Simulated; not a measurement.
**O_i (void) (−2) in a 72-atom cell of AlN (P6_3mc)**

How does the lattice of AlN (P6_3mc) respond to O_i (void) at charge −2, and which states lie at the filling edge? The model is a cell of 72 host atoms with 1 O put in.

Program: an electronic-structure code. Level of theory: plane-wave PAW DFT, r2SCAN; relaxation and single points of a defect supercell at fixed charge in a uniform background. Results are calculated unless marked as measured.

### 1. The starting structure

The cell holds 73 atoms: 36 Al, 36 N and 1 O. Cell: a = 9.320 Å, b = 9.320 Å, c = 9.956 Å, α = 90.0°, β = 90.0°, γ = 120.0°. It derives from AlN (space group P6_3mc). Nearest the centre at fractional (0.667, 0.667, 0.345): O73 at 0.00 Å, Al65 at 2.03 Å, N67 at 2.03 Å, Al41 at 2.03 Å, N43 at 2.03 Å, N35 at 2.03 Å, Al33 at 2.03 Å, Al66 at 2.36 Å. The cell carries charge −2.

Coordinates:

```xyz
73
Lattice="9.3196 0.0000 0.0000 -4.6598 8.0710 0.0000 0.0000 0.0000 9.9565" Properties=species:S:1:pos:R:3 pbc="T T T"
Al    1.5533    0.8968    2.4852
Al    0.0000    1.7936    4.9743
N     1.5533    0.8968    4.3848
N     0.0000    1.7936    1.8957
Al    1.5533    0.8968    7.4634
Al    0.0000    1.7936    9.9525
N     1.5533    0.8968    9.3631
N     0.0000    1.7936    6.8739
Al    0.0000    3.5871    2.4852
Al   -1.5533    4.4839    4.9743
N     0.0000    3.5871    4.3848
N    -1.5533    4.4839    1.8957
Al    0.0000    3.5871    7.4634
Al   -1.5533    4.4839    9.9525
N     0.0000    3.5871    9.3631
N    -1.5533    4.4839    6.8739
Al   -1.5533    6.2774    2.4852
Al   -3.1065    7.1742    4.9743
N    -1.5533    6.2774    4.3848
N    -3.1065    7.1742    1.8957
Al   -1.5533    6.2774    7.4634
Al   -3.1065    7.1742    9.9525
N    -1.5533    6.2774    9.3631
N    -3.1065    7.1742    6.8739
Al    4.6598    0.8968    2.4852
Al    3.1065    1.7936    4.9743
N     4.6598    0.8968    4.3848
N     3.1065    1.7936    1.8957
Al    4.6598    0.8968    7.4634
Al    3.1065    1.7936    9.9525
N     4.6598    0.8968    9.3631
N     3.1065    1.7936    6.8739
Al    3.1065    3.5871    2.4852
Al    1.5533    4.4839    4.9743
N     3.1065    3.5871    4.3848
N     1.5533    4.4839    1.8957
Al    3.1065    3.5871    7.4634
Al    1.5533    4.4839    9.9525
N     3.1065    3.5871    9.3631
N     1.5533    4.4839    6.8739
Al    1.5533    6.2774    2.4852
Al    0.0000    7.1742    4.9743
N     1.5533    6.2774    4.3848
N     0.0000    7.1742    1.8957
Al    1.5533    6.2774    7.4634
Al    0.0000    7.1742    9.9525
N     1.5533    6.2774    9.3631
N     0.0000    7.1742    6.8739
Al    7.7663    0.8968    2.4852
Al    6.2130    1.7936    4.9743
N     7.7663    0.8968    4.3848
N     6.2130    1.7936    1.8957
Al    7.7663    0.8968    7.4634
Al    6.2130    1.7936    9.9525
N     7.7663    0.8968    9.3631
N     6.2130    1.7936    6.8739
Al    6.2130    3.5871    2.4852
Al    4.6598    4.4839    4.9743
N     6.2130    3.5871    4.3848
N     4.6598    4.4839    1.8957
Al    6.2130    3.5871    7.4634
Al    4.6598    4.4839    9.9525
N     6.2130    3.5871    9.3631
N     4.6598    4.4839    6.8739
Al    4.6598    6.2774    2.4852
Al    3.1065    7.1742    4.9743
N     4.6598    6.2774    4.3848
N     3.1065    7.1742    1.8957
Al    4.6598    6.2774    7.4634
Al    3.1065    7.1742    9.9525
N     4.6598    6.2774    9.3631
N     3.1065    7.1742    6.8739
O     3.1065    5.3807    3.4350
```

Known beforehand: the electronic dielectric constant, (4.49, 4.49, 4.72), and the static one, (8.15, 8.15, 9.65), computed on the host (DFPT, PBEsol, on the r2SCAN cell), and a cell off the functional's own equilibrium shifts the ionic part.

The cell's shortest repeat is 9.3 Å.

### 2. Relaxation, r2SCAN

Random displacements of about 0.05 Å break the site symmetry at the start, so that the relaxation can reach a distorted minimum if there is one. Forces are taken at one point at (¼, ¼, ¼). The cell holds 2 electrons more than the neutral one, with a uniform background that keeps it neutral on the whole.

Contents of qm2.relax/input.yaml:

```yaml
crystal:
  lattice:
    - [9.31956554, 9.0e-08, 0.0]
    - [-4.65978284, 8.07098046, 0.0]
    - [0.0, 0.0, 9.95647772]
  atoms:
    - { symbol: Al, position: [0.22222222, 0.11111111, 0.24960167] }
    - { symbol: Al, position: [0.11111111, 0.22222222, 0.49960167] }
    - { symbol: "N", position: [0.22222222, 0.11111111, 0.44039833] }
    - { symbol: "N", position: [0.11111111, 0.22222222, 0.19039833] }
    - { symbol: Al, position: [0.22222222, 0.11111111, 0.74960167] }
    - { symbol: Al, position: [0.11111111, 0.22222222, 0.99960167] }
    - { symbol: "N", position: [0.22222222, 0.11111111, 0.94039833] }
    - { symbol: "N", position: [0.11111111, 0.22222222, 0.69039833] }
    - { symbol: Al, position: [0.22222222, 0.44444444, 0.24960167] }
    - { symbol: Al, position: [0.11111111, 0.55555556, 0.49960167] }
    - { symbol: "N", position: [0.22222222, 0.44444444, 0.44039833] }
    - { symbol: "N", position: [0.11111111, 0.55555556, 0.19039833] }
    - { symbol: Al, position: [0.22222222, 0.44444444, 0.74960167] }
    - { symbol: Al, position: [0.11111111, 0.55555556, 0.99960167] }
    - { symbol: "N", position: [0.22222222, 0.44444444, 0.94039833] }
    - { symbol: "N", position: [0.11111111, 0.55555556, 0.69039833] }
    - { symbol: Al, position: [0.22222222, 0.77777778, 0.24960167] }
    - { symbol: Al, position: [0.11111111, 0.88888889, 0.49960167] }
    - { symbol: "N", position: [0.22222222, 0.77777778, 0.44039833] }
    - { symbol: "N", position: [0.11111111, 0.88888889, 0.19039833] }
    - { symbol: Al, position: [0.22222222, 0.77777778, 0.74960167] }
    - { symbol: Al, position: [0.11111111, 0.88888889, 0.99960167] }
    - { symbol: "N", position: [0.22222222, 0.77777778, 0.94039833] }
    - { symbol: "N", position: [0.11111111, 0.88888889, 0.69039833] }
    - { symbol: Al, position: [0.55555556, 0.11111111, 0.24960167] }
    - { symbol: Al, position: [0.44444444, 0.22222222, 0.49960167] }
    - { symbol: "N", position: [0.55555556, 0.11111111, 0.44039833] }
    - { symbol: "N", position: [0.44444444, 0.22222222, 0.19039833] }
    - { symbol: Al, position: [0.55555556, 0.11111111, 0.74960167] }
    - { symbol: Al, position: [0.44444444, 0.22222222, 0.99960167] }
    - { symbol: "N", position: [0.55555556, 0.11111111, 0.94039833] }
    - { symbol: "N", position: [0.44444444, 0.22222222, 0.69039833] }
    - { symbol: Al, position: [0.55555556, 0.44444444, 0.24960167] }
    - { symbol: Al, position: [0.44444444, 0.55555556, 0.49960167] }
    - { symbol: "N", position: [0.55555556, 0.44444444, 0.44039833] }
    - { symbol: "N", position: [0.44444444, 0.55555556, 0.19039833] }
    - { symbol: Al, position: [0.55555556, 0.44444444, 0.74960167] }
    - { symbol: Al, position: [0.44444444, 0.55555556, 0.99960167] }
    - { symbol: "N", position: [0.55555556, 0.44444444, 0.94039833] }
    - { symbol: "N", position: [0.44444444, 0.55555556, 0.69039833] }
    - { symbol: Al, position: [0.55555556, 0.77777778, 0.24960167] }
    - { symbol: Al, position: [0.44444444, 0.88888889, 0.49960167] }
    - { symbol: "N", position: [0.55555556, 0.77777778, 0.44039833] }
    - { symbol: "N", position: [0.44444444, 0.88888889, 0.19039833] }
    - { symbol: Al, position: [0.55555556, 0.77777778, 0.74960167] }
    - { symbol: Al, position: [0.44444444, 0.88888889, 0.99960167] }
    - { symbol: "N", position: [0.55555556, 0.77777778, 0.94039833] }
    - { symbol: "N", position: [0.44444444, 0.88888889, 0.69039833] }
    - { symbol: Al, position: [0.88888889, 0.11111111, 0.24960167] }
    - { symbol: Al, position: [0.77777778, 0.22222222, 0.49960167] }
    - { symbol: "N", position: [0.88888889, 0.11111111, 0.44039833] }
    - { symbol: "N", position: [0.77777778, 0.22222222, 0.19039833] }
    - { symbol: Al, position: [0.88888889, 0.11111111, 0.74960167] }
    - { symbol: Al, position: [0.77777778, 0.22222222, 0.99960167] }
    - { symbol: "N", position: [0.88888889, 0.11111111, 0.94039833] }
    - { symbol: "N", position: [0.77777778, 0.22222222, 0.69039833] }
    - { symbol: Al, position: [0.88888889, 0.44444444, 0.24960167] }
    - { symbol: Al, position: [0.77777778, 0.55555556, 0.49960167] }
    - { symbol: "N", position: [0.88888889, 0.44444444, 0.44039833] }
    - { symbol: "N", position: [0.77777778, 0.55555556, 0.19039833] }
    - { symbol: Al, position: [0.88888889, 0.44444444, 0.74960167] }
    - { symbol: Al, position: [0.77777778, 0.55555556, 0.99960167] }
    - { symbol: "N", position: [0.88888889, 0.44444444, 0.94039833] }
    - { symbol: "N", position: [0.77777778, 0.55555556, 0.69039833] }
    - { symbol: Al, position: [0.88888889, 0.77777778, 0.24960167] }
    - { symbol: Al, position: [0.77777778, 0.88888889, 0.49960167] }
    - { symbol: "N", position: [0.88888889, 0.77777778, 0.44039833] }
    - { symbol: "N", position: [0.77777778, 0.88888889, 0.19039833] }
    - { symbol: Al, position: [0.88888889, 0.77777778, 0.74960167] }
    - { symbol: Al, position: [0.77777778, 0.88888889, 0.99960167] }
    - { symbol: "N", position: [0.88888889, 0.77777778, 0.94039833] }
    - { symbol: "N", position: [0.77777778, 0.88888889, 0.69039833] }
    - { symbol: O, position: [0.666667, 0.666667, 0.345] }
  host:
    repeats: [3, 3, 2]
    atoms:
      - { symbol: Al, position: [0.66666667, 0.33333333, 0.49920333] }
      - { symbol: Al, position: [0.33333333, 0.66666667, 0.99920333] }
      - { symbol: "N", position: [0.66666667, 0.33333333, 0.88079667] }
      - { symbol: "N", position: [0.33333333, 0.66666667, 0.38079667] }
total_charge: -2
basis:
  ecutwfc: 500
  xc_grid: 2
hamiltonian:
  xc: r2scan
  pseudopotentials: { kind: paw, paw: { folder: soft_1 } }
kpoints:
  mp_grid: { grid: [1, 1, 1], shift: [0.25, 0.25, 0.25] }
scf:
  occupations: { method: fixed }
  max_iter: 60
output:
  forces: true
  charged_corrections:
    epsilon: [4.49, 4.49, 4.72]
    static_epsilon: [8.15, 8.15, 9.65]
    defect_position: [0.666667, 0.666667, 0.345]
relax:
  f_tol: 0.02
  max_steps: 80
  random_displacement: { amplitude: 0.05, seed: 1596 }
checkpoint:
  write: "../qm2.relax.run"
  compress: false
  write_wavefunctions: true
  write_every: 100000
```

The run is started by

```
dft run input.yaml --threads 4 --pin off --max-ram 7536MiB --backend cpu --events-out ev --progress --plain --runs-dir out
```

Numbers of over 12 decimals in the logs are rounded to 6 here.

Output:

```text
[... repeated set-up lines and file paths are left out, and long positions are rounded to six places ...]
Engine: dft, aarch64-unknown-linux-gnu
Pseudopotentials: kind: paw
Pseudopotential: Al, paw, valence charge 3, recommended cutoff 500 eV (meta_gga), soft_1/Al.paw
Pseudopotential: N, paw, valence charge 5, recommended cutoff 500 eV (meta_gga), soft_1/N.paw
Pseudopotential: O, paw, valence charge 6, recommended cutoff 500 eV (meta_gga), soft_1/O.paw
Functional definition: r2SCAN
  parameter k0 = 0.174
  parameter k1 = 0.065
  parameter a1 = 4.9479
  exchange = r2scan_x(k0 = k0, k1 = k1, a1 = a1)
  correlation = r2scan_c
Crystal: 73 atoms, lattice volume = 748.907 Å³
Basis set: ecut = 500 eV, 18913 PW (Γ), exchange–correlation on 144×144×150 points (8 copies of the dense FFT grid, shifted against one another)
Bands: 221, of which v1, the nominal top of the filled ones, is band 148 counted from 1 (147 counted from 0)
Symmetry: 1 space group operations
k-points: 1
Non-local potential: Al, projectors of the file, l = 0: 2, l = 1: 2, l = 2: 1
Non-local potential: N, projectors of the file, l = 0: 2, l = 1: 2, l = 2: 1
Non-local potential: O, projectors of the file, l = 0: 2, l = 1: 2, l = 2: 1
PAW form: soft (Blöchl's): semilocal exchange-correlation on the pseudo side does not see the compensation charge
PAW frozen core: Al, regenerated for the run's functional (the file was generated under x = pbe(κ = 0.804, μ = 0.219515), c = pbe(β = 0.066725))
PAW frozen core: N, regenerated for the run's functional (the file was generated under x = pbe(κ = 0.804, μ = 0.219515), c = pbe(β = 0.066725))
PAW frozen core: O, regenerated for the run's functional (the file was generated under x = pbe(κ = 0.804, μ = 0.219515), c = pbe(β = 0.066725))
PAW one-centre angular grid: Al, 302 points (default); XC on 160 Gauss nodes
PAW one-centre angular grid: N, 302 points (default); XC on 160 Gauss nodes
PAW one-centre angular grid: O, 302 points (default); XC on 160 Gauss nodes
Initial density: superposition of atomic densities (chi_scale 0.1, normalization cell, long waves kept (reshape's long-wave potential 0.37 eV rms))
Initial wavefunctions: pseudopotential atomic-orbital guess
Functional: x = r2scan, c = r2scan; τ floored in thin density (d = 2e-4 eV/Å³)
SCF iter   1: F=—  HF=-33996.657167 eV  |F-HF|=—  |Δ(HF+E_count)|=         —  Δρ=1.29e-1  dr2=1.54e2  dr2_τ=1.90e1  ethr=3.10e-3  ⟨swp⟩=6.0  Hψ=760  notcnv=0  defer=67
preconditioner: auto → Resta (q_TF=auto, 2.337 Å⁻¹)  ε∞=3.4  [insulator: Δε(μ)=1.605 eV  Ē_g=15.144 eV  n_scr=162 (ndim 8)  ℏωp=23.3 eV  f_vac=0.000  ε∞_Penn≈3.4]
SCF iter   2: F=—  HF=-33960.928572 eV  |F-HF|=—  |Δ(HF+E_count)|=    3.57e1  Δρ=4.65e-2  dr2=1.11e1  dr2_τ=3.41e0  ethr=3.10e-3  ⟨swp⟩=4.0  Hψ=482  notcnv=0  defer=69
SCF iter   3: F=—  HF=-33964.542844 eV  |F-HF|=—  |Δ(HF+E_count)|=    3.61e0  Δρ=2.38e-2  dr2=2.81e0  dr2_τ=1.57e-1  ethr=3.10e-3  ⟨swp⟩=3.0  Hψ=322  notcnv=0  defer=68
SCF iter   4: F=—  HF=-33964.909880 eV  |F-HF|=—  |Δ(HF+E_count)|=   3.67e-1  Δρ=7.83e-3  dr2=5.57e-1  dr2_τ=5.34e-2  ethr=9.49e-4  ⟨swp⟩=2.0  Hψ=276  notcnv=0  defer=68
SCF iter   5: F=—  HF=-33964.825249 eV  |F-HF|=—  |Δ(HF+E_count)|=   8.46e-2  Δρ=1.95e-3  dr2=2.54e-2  dr2_τ=2.82e-3  ethr=1.88e-4  ⟨swp⟩=2.0  Hψ=379  notcnv=0  defer=71
SCF iter   6: F=—  HF=-33964.823640 eV  |F-HF|=—  |Δ(HF+E_count)|=   1.61e-3  Δρ=6.46e-4  dr2=2.49e-3  dr2_τ=4.24e-4  ethr=8.57e-6  ⟨swp⟩=2.0  Hψ=304  notcnv=0  defer=71
SCF iter   7: F=—  HF=-33964.823332 eV  |F-HF|=—  |Δ(HF+E_count)|=   3.08e-4  Δρ=1.99e-4  dr2=3.43e-4  dr2_τ=1.72e-5  ethr=8.40e-7  ⟨swp⟩=2.0  Hψ=304  notcnv=0  defer=71
SCF iter   8: F=—  HF=-33964.823338 eV  |F-HF|=—  |Δ(HF+E_count)|=   5.75e-6  Δρ=5.03e-5  dr2=2.02e-5  dr2_τ=1.44e-6  ethr=1.16e-7  ⟨swp⟩=2.0  Hψ=300  notcnv=0  defer=71
SCF iter   9: F=-33964.823335 eV  HF=-33964.823337 eV  |F-HF|=1.84e-6  |Δ(HF+E_count)|=   3.83e-7  Δρ=2.01e-5  dr2=2.96e-6  dr2_τ=3.98e-7  ethr=3.38e-9  ⟨swp⟩=4.0  Hψ=524  notcnv=0
SCF 1 converged in 9 iterations: F = -33964.823335 eV  dr2 = 2.96e-6
  greatest PAW one-centre occupation: 0.892 electrons in one spin orbital (limit 2), on the O atom at site 72 (counted from 0), in its partial waves of l = 0
relax step   1: F+E_penalty+E_count = -33964.82333533 eV  Δ(F+E_penalty+E_count) = +0.000e0 eV  max|allowed force component| = 6.380e0 eV/Å  Δτ_max = 0.0000 Å  (9 SCF iters, dr2 threshold 1.00e-5 eV, accepted)
[...]
relax step   2: F+E_penalty+E_count = -33971.00870119 eV  Δ(F+E_penalty+E_count) = -6.185e0 eV  max|allowed force component| = 2.160e0 eV/Å  Δτ_max = 0.1918 Å  (6 SCF iters, dr2 threshold 1.00e-4 eV, accepted)
relax step   3: F+E_penalty+E_count = -33972.09516053 eV  Δ(F+E_penalty+E_count) = -1.086e0 eV  max|allowed force component| = 1.691e0 eV/Å  Δτ_max = 0.1179 Å  (6 SCF iters, dr2 threshold 1.00e-4 eV, accepted)
relax step   4: F+E_penalty+E_count = -33972.34562722 eV  Δ(F+E_penalty+E_count) = -2.505e-1 eV  max|allowed force component| = 4.210e-1 eV/Å  Δτ_max = 0.2000 Å  (6 SCF iters, dr2 threshold 1.00e-4 eV, accepted)
relax step   5: F+E_penalty+E_count = -33972.37521057 eV  Δ(F+E_penalty+E_count) = -2.958e-2 eV  max|allowed force component| = 8.340e-2 eV/Å  Δτ_max = 0.0413 Å  (5 SCF iters, dr2 threshold 1.11e-5 eV, accepted)
relax step   6: F+E_penalty+E_count = -33972.37517325 eV  Δ(F+E_penalty+E_count) = +3.731e-5 eV  max|allowed force component| = 6.352e-2 eV/Å  Δτ_max = 0.0116 Å  (6 SCF iters, dr2 threshold 4.35e-7 eV, rejected (line search))
relax step   7: F+E_penalty+E_count = -33972.37521248 eV  Δ(F+E_penalty+E_count) = -1.914e-6 eV  max|allowed force component| = 8.335e-2 eV/Å  Δτ_max = 0.0000 Å  (6 SCF iters, accepted)
relax step   8: F+E_penalty+E_count = -33972.37523030 eV  Δ(F+E_penalty+E_count) = -1.782e-5 eV  max|allowed force component| = 6.288e-2 eV/Å  Δτ_max = 0.0116 Å  (6 SCF iters, dr2 threshold 4.34e-7 eV, accepted)
relax step   9: F+E_penalty+E_count = -33972.37738575 eV  Δ(F+E_penalty+E_count) = -2.155e-3 eV  max|allowed force component| = 4.833e-2 eV/Å  Δτ_max = 0.0042 Å  (4 SCF iters, dr2 threshold 2.25e-6 eV, accepted)
relax step  10: F+E_penalty+E_count = -33972.37759035 eV  Δ(F+E_penalty+E_count) = -2.046e-4 eV  max|allowed force component| = 1.968e-2 eV/Å  Δτ_max = 0.0037 Å  (4 SCF iters, dr2 threshold 1.33e-6 eV, accepted)
[...]
relax step  11: F+E_penalty+E_count = -33972.37759039 eV  Δ(F+E_penalty+E_count) = -3.589e-8 eV  max|allowed force component| = 1.963e-2 eV/Å  Δτ_max = 0.0000 Å  (2 SCF iters, accepted)
NSCF: frozen V_eff on 1 k-points
the band table was solved once a step of the walk had ended and its energy, with any forces and stress, was formed, with the checks that follow a solve (1192 applications of the Hamiltonian). They found nothing against the state; [...]
iter 1 solved again at ethr=2.03e-11 eV; its pass at ethr=3.10e-3 eV (dr2=6.01e-8 eV) is discarded
SCF iter   1: F=—  HF=-33972.377590 eV  |F-HF|=—  |Δ(HF+E_count)|=         —  Δρ=4.02e-6  dr2=6.01e-8  dr2_τ=4.47e-9  ethr=2.03e-11  ⟨swp⟩=1.0  Hψ=617  notcnv=0
SCF iter   2: F=-33972.377590 eV  HF=-33972.377590 eV  |F-HF|=1.52e-8  |Δ(HF+E_count)|=   2.53e-8  Δρ=2.29e-6  dr2=2.12e-8  dr2_τ=1.30e-9  ethr=2.03e-11  ⟨swp⟩=3.0  Hψ=521  notcnv=0
SCF 12 converged in 2 iterations: F = -33972.377590 eV  dr2 = 2.12e-8
NSCF: frozen V_eff on 1 k-points
the band table was solved once a step of the walk had ended and its energy, with any forces and stress, was formed, with the checks that follow a solve (786 applications of the Hamiltonian). They found nothing against the state; [...]
SCF converged after 2 iterations
Free energy (F): -33972.377590 eV
Harris-Foulkes:  -33972.377590 eV  (|F-HF|=1.52e-8)
Internal energy: -33972.377590 eV  (E = F + TS)
E sigma→0 (E₀):  -33972.377590 eV
Fermi energy:    8.205966 eV
--- Per-component energies (eV) ---
  E_band       = 455.231067
  E_kinetic    = 5901.627014
  E_local      = -8062.092556  (includes V_loc(G=0)·N_el)
  E_nonlocal   = 1629.570438
  E_hartree    = 3035.692802
  E_xc         = -3563.926159
  E_vxc        = -4383.201162  (∫ρ·V_xc dr)
  E_paw        = -21949.297684  (= ΣΔE_a)
  E_vpaw       = -936.831334  (= ΣTr[D̂ρ^β])
  E_aug_tail   = 0.000702  (compensation charges beyond the density's cutoff)
  E_vtau       = 234.772469  (kinetic-family band-sum trace: ∫τ·v_τ [+ j·A + Jᵃ·Aᵃ] dr)
  E_ewald      = -10960.691981
  E_core_change = -3.260166  (= ΣΔE_core)
  E_smearing   = -0.000000  (= −TS)
  E_closure    = -0.000000  (closes the sum)
  E_deformation_potential = -34.746495  (in the stress; not in F)
  Σ components = -33972.377590   (vs F -33972.377590, Δ=0.00e0)
--- Forces (eV/Å), atoms counted from 1 ---
  atom   1  Al    -0.00061236    -0.00210944    -0.00123131
  atom   2  Al     0.00050537     0.00153996     0.00014320
  [... 30 atoms left out ...]
  atom  33  Al     0.00996766     0.00308187     0.00005708
  [... 1 atom left out ...]
  atom  35  N      0.00622147     0.00556859    -0.00468158
  [... 5 atoms left out ...]
  atom  41  Al    -0.01370355     0.00854197    -0.00818277
  [... 1 atom left out ...]
  atom  43  N     -0.00644023     0.00339322     0.01079696
  [... 16 atoms left out ...]
  atom  60  N     -0.00690102     0.00721850     0.01130539
  [... 4 atoms left out ...]
  atom  65  Al    -0.00137240    -0.01034396    -0.00001499
  atom  66  Al    -0.00298388     0.00142066    -0.00194609
  atom  67  N     -0.00393153    -0.00977656    -0.00746164
  atom  68  N      0.00311837     0.00083876    -0.00278605
  [... 4 atoms left out ...]
  atom  73  O      0.00831254    -0.01959873     0.00608936
  max |Σ_I F_I| component: 2.72e-2 eV/Å
--- Charged-cell corrections in eV (Makov–Payne, q = -2.000 e, ε = [8.150, 8.150, 9.650]) ---
  F (periodic)     = -33972.377590  (uncorrected; the corrections below are reported, never added to it)
  E_corr1          = +1.051110  (monopole, q²α_M/2ε̄L, of the cell on which ε is isotropic)
  F Makov-Payne    = -33971.326480  (F + E_corr1; no measured alignment; for a localised charge, not one spread in a band: unchecked)
  no potential alignment in this run, which stands beside a crystal: run the host's input off dft write-host-input, and read the two finished runs by dft place-levels (neither reads a slab, a wire or a sheet, whose cell leaves a vacuum)
--- Band table (eV) ---
  k-point 0: bands = ["-11.2375", "-8.7273", "-8.4542", "-8.3360", [... 213 left out ...] "18.0756", "18.1732", "18.5553", "18.5994"]
--- Relaxed structure (11 steps of the walk, 10 accepted, 0 SCFs on fresh bases) ---
  F+E_penalty+E_count = -33972.37759039 eV   max|allowed force component| = 1.963e-2 eV/Å
  atoms:
    - { symbol: Al, position: [0.222620, 0.110509, 0.251355] }
    - { symbol: Al, position: [0.111701, 0.221258, 0.498863] }
    [... 30 atoms left out ...]
    - { symbol: Al, position: [0.564297, 0.461839, 0.255828] }
    [... 1 atom left out ...]
    - { symbol: N, position: [0.547275, 0.428227, 0.455802] }
    [... 5 atoms left out ...]
    - { symbol: Al, position: [0.564431, 0.768787, 0.255632] }
    [... 1 atom left out ...]
    - { symbol: N, position: [0.547409, 0.785566, 0.455245] }
    [... 16 atoms left out ...]
    - { symbol: N, position: [0.785850, 0.547085, 0.179029] }
    [... 4 atoms left out ...]
    - { symbol: Al, position: [0.871485, 0.768883, 0.255730] }
    - { symbol: Al, position: [0.774995, 0.882967, 0.498113] }
    - { symbol: N, position: [0.904964, 0.785687, 0.455877] }
    - { symbol: N, position: [0.786265, 0.904923, 0.178737] }
    [... 4 atoms left out ...]
    - { symbol: O, position: [0.666831, 0.666685, 0.322250] }
```

It took 2.3 min on 4 threads of Arm Neoverse V1, shared host; peak memory 1.6 GiB; 8.8 min of CPU time.

[end of part 1 of 2]

[Logs are printed without paths, hosts, clocks, repeated set-up lines and the standing remarks that a program may print on its own settings, such as how far it seeks lower states.]

[Hosts, paths, dates, database ids (printed as entryN), source tags and the programs' standing remarks are cut or masked in the printed files.]

[A defect's name tells the site on which it was built; relaxed atoms can leave that site.]

[For some hosts the program warned that the k-mesh of the response run may be too coarse for force constants and the static dielectric constant; such warnings are not shown here.]
